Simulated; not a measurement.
# Angle-resolved view of the (100) face of CsCl-type RuSi (slab Ru6Si5), part 3 of 5

Aim: the bands that angle-resolved photoemission would see on the (100) face of CsCl-type RuSi (slab Ru6Si5), and the vacuum level.

DFT, PBEsol, plane-wave PAW, default files, scalar-relativistic.

So far, work function, upper face (eV): step 2 (relaxing the atoms) 4.52.

### Step 3. Layer-resolved bands, DOS and potential (continued)

Shapes are the site's partial DOS without matrix elements, which overweights lines from ligand s bands. Intensity against emission energy less the core level's binding energy, zero at the Fermi level; read off at these points; values in % of the unpolarised maximum:

```
emission energy less the core level's binding energy (eV)  Ru L-beta2  Si K-beta  Si K-beta, E along x  Si K-beta, E along y  Si K-beta, E along z  Si L2,3
                                                   -14.50        1.85      0.545                 0.554                 0.554                 0.528   0.0216
                                                   -14.00        2.07      0.650                 0.660                 0.660                 0.629   0.0291
                                                   -13.50        2.34      0.814                 0.825                 0.825                 0.792   0.0555
                                                   -13.00        2.67       1.16                  1.16                  1.16                  1.16     1.07
                                                   -12.50        3.11       2.00                  1.99                  1.99                  2.00     4.94
                                                   -12.00        3.70       3.49                  3.51                  3.51                  3.45     9.38
                                                   -11.50        4.51       5.65                  5.75                  5.75                  5.44     14.8
                                                   -11.00        5.65       8.36                  8.62                  8.62                  7.84     20.8
                                                   -10.50        7.30       11.6                  12.1                  12.1                  10.6     30.0
                                                   -10.00        9.57       15.3                  16.3                  16.3                  13.3     43.2
                                                    -9.50        12.2       19.5                  21.3                  21.3                  15.9     83.9
                                                    -9.00        14.4       19.9                  21.8                  21.8                  16.0     90.5
                                                    -8.50        15.6       16.5                  18.1                  18.1                  13.4     44.3
                                                    -8.00        16.6       15.6                  17.0                  17.0                  12.9     16.7
                                                    -7.50        18.5       20.2                  20.9                  20.9                  18.9     6.53
                                                    -7.00        22.5       31.5                  33.4                  33.4                  27.8     4.55
                                                    -6.50        28.9       53.8                  57.0                  57.0                  47.5     4.34
                                                    -6.00        37.0       85.9                  89.2                  89.2                  79.2     8.21
                                                    -5.62        43.5       99.6                   103                   103                  93.1     7.46
                                                    -5.50        45.5       99.9                   103                   103                  94.6     7.02
                                                    -5.00        53.5       93.9                  92.9                  92.9                  95.9     5.49
                                                    -4.50        60.8       79.2                  76.7                  76.7                  84.2     2.83
                                                    -4.00        67.8       62.9                  54.3                  54.3                  80.1     2.80
                                                    -3.50        76.1       46.5                  36.7                  36.7                  66.0     1.93
                                                    -3.00        86.2       42.3                  36.9                  36.9                  53.3     1.67
                                                    -2.50        95.3       46.6                  44.2                  44.2                  51.3     2.98
                                                    -2.00        99.8       43.5                  43.9                  43.9                  42.7     4.80
                                                    -1.92       100.0       42.2                  42.9                  42.9                  40.9     5.30
                                                    -1.50        97.5       36.1                  36.6                  36.6                  35.1     6.93
                                                    -1.00        87.3       30.7                  29.8                  29.8                  32.3     6.09
                                                    -0.50        71.1       25.7                  24.5                  24.5                  27.7     10.6
                                                     0.00        52.1       14.0                  13.4                  13.4                  14.5     4.34
                                                     0.50        35.3       5.01                  4.76                  4.76                  5.24    0.140
                                                     1.00        23.9       2.58                  2.48                  2.48                  2.72   0.0192
```

The spectra weight each projected shell by its atomic cross section (Dirac–Hartree–Slater) and angular factor, for linear light with the analyser at 54.7° from the polarisation. Broadening, on top of any smearing of the DOS itself: a Gaussian of 0.1 eV and a Lorentzian of 0.2 eV plus 0 times the binding energy (full widths), Fermi edge at 20 K. Each atom is damped by exp[−depth/(λ cos θ)], θ = 0° from the normal, λ from the universal curve. Curves are cut 10 eV under the photon energy, above any shell that the free atom's threshold puts out of reach, or at the lower edge of the window: 11.2 eV at 21.2 eV, 14.7 eV at 40.8 eV, 14.7 eV at 1253.6 eV, 14.7 eV at 1486.7 eV and 14.7 eV at 8047.8 eV. A star in tables and legends marks shells that hold the states left over by the projection (1.4 % of the filled ones), a stand-in for orbitals that the files don't project on. Dipole terms alone, which is rough above 3 keV; no background, satellites or final-state effects.

Share of each shell in the spectrum's area (%), by photon energy:

```
shell  21.2 eV  40.8 eV  1253.6 eV  1486.7 eV  8047.8 eV
Ru 5s      0.0      0.1        1.1        1.3       10.7
Ru 4d     98.5     98.0       92.6       92.1       72.5
Si 3s      0.4      0.8        4.4        4.8       15.0
Si 3p      1.0      1.2        1.8        1.7        1.1
```

Cross sections used, in Mb an electron:

```
shell  21.2 eV  40.8 eV  1253.6 eV  1486.7 eV  8047.8 eV
Ru 5s    0.017    0.025     3.3e-4     2.4e-4     8.8e-6
Ru 4d      3.8      2.8     0.0021     0.0013     4.3e-6
Si 3s     0.13     0.19     7.8e-4     5.3e-4     7.1e-6
Si 3p     0.15     0.14     1.5e-4     8.8e-5     2.4e-7
```

Regions along c: top from 18.9 to 24.9 Å, middle from 11.8 to 15.8 Å.

States with weight above 0.08 nearest the zero at M of the zone, within the window kept, -8.0 to 2.4 eV (levels that the program groups as degenerate share a row):

```
E (eV)  weight, total  weight, top  weight, middle
 -1.16           1.00         0.26            0.23
 -1.06           2.00         0.40            0.33
 -0.64           1.00         0.17            0.16
 -0.06           2.00         0.44            0.51
  0.27           1.00         0.26            0.12
  0.87           1.00         0.00            0.95
  0.89           1.00         0.22            0.29
  0.93           1.00         0.00            0.94
  1.04           2.00         0.42            0.43
  1.13           1.00         0.17            0.28
```

States with weight above 0.08 nearest the zero at Γ of the zone, within the window kept, -8.0 to 2.4 eV (levels that the program groups as degenerate share a row):

```
E (eV)  weight, total  weight, top  weight, middle
 -0.67           1.00         0.00            0.88
 -0.52           1.00         0.00            0.77
 -0.48           2.00         0.65            0.11
 -0.38           1.00         0.47            0.01
 -0.37           1.00         0.48            0.00
 -0.28           1.00         0.03            0.07
 -0.26           1.00         0.03            0.17
 -0.25           2.00         0.48            0.35
  0.32           1.00         0.48            0.00
  0.32           1.00         0.48            0.00
```

States with weight above 0.08 nearest the zero at X of the zone, within the window kept, -8.0 to 2.4 eV (levels that the program groups as degenerate share a row):

```
E (eV)  weight, total  weight, top  weight, middle
 -1.24           1.00         0.16            0.23
 -1.20           1.00         0.50            0.00
 -1.20           1.00         0.50            0.00
 -0.75           1.00         0.16            0.48
  0.01           1.00         0.36            0.03
  0.10           1.00         0.29            0.11
  0.92           1.00         0.38            0.03
  0.92           1.00         0.34            0.11
  1.04           1.00         0.08            0.69
  1.26           1.00         0.03            0.83
```

The largest force component on a free atom is 0.137 eV/Å, so the geometry isn't quite at rest for these settings. At the Fermi level the DOS is 5.95 states/eV a cell, and on the broadened curves Ru 4d holds 79 % of the total there.

Cost of the run (SCF, states at listed k-points and DOS, PBEsol, Si5Ru6, 11 atoms, k-mesh 12×12×1, cutoff 420 eV): 18 s of wall time on 4 threads of Arm Neoverse V1, shared host.

(Continued in part 4 of 5.)

[Logs are printed without paths, hosts, clocks, repeated set-up lines and the standing remarks that a program may print on its own settings, such as how far it seeks lower states.]

[Hosts, paths, dates, database ids (printed as entryN), source tags and the programs' standing remarks are cut or masked in the printed files.]

[Maps of the electrostatic potential energy from the program leave out the sawtooth potential of an applied field or a dipole correction, so their vacuum need not be flat; work functions include it.]
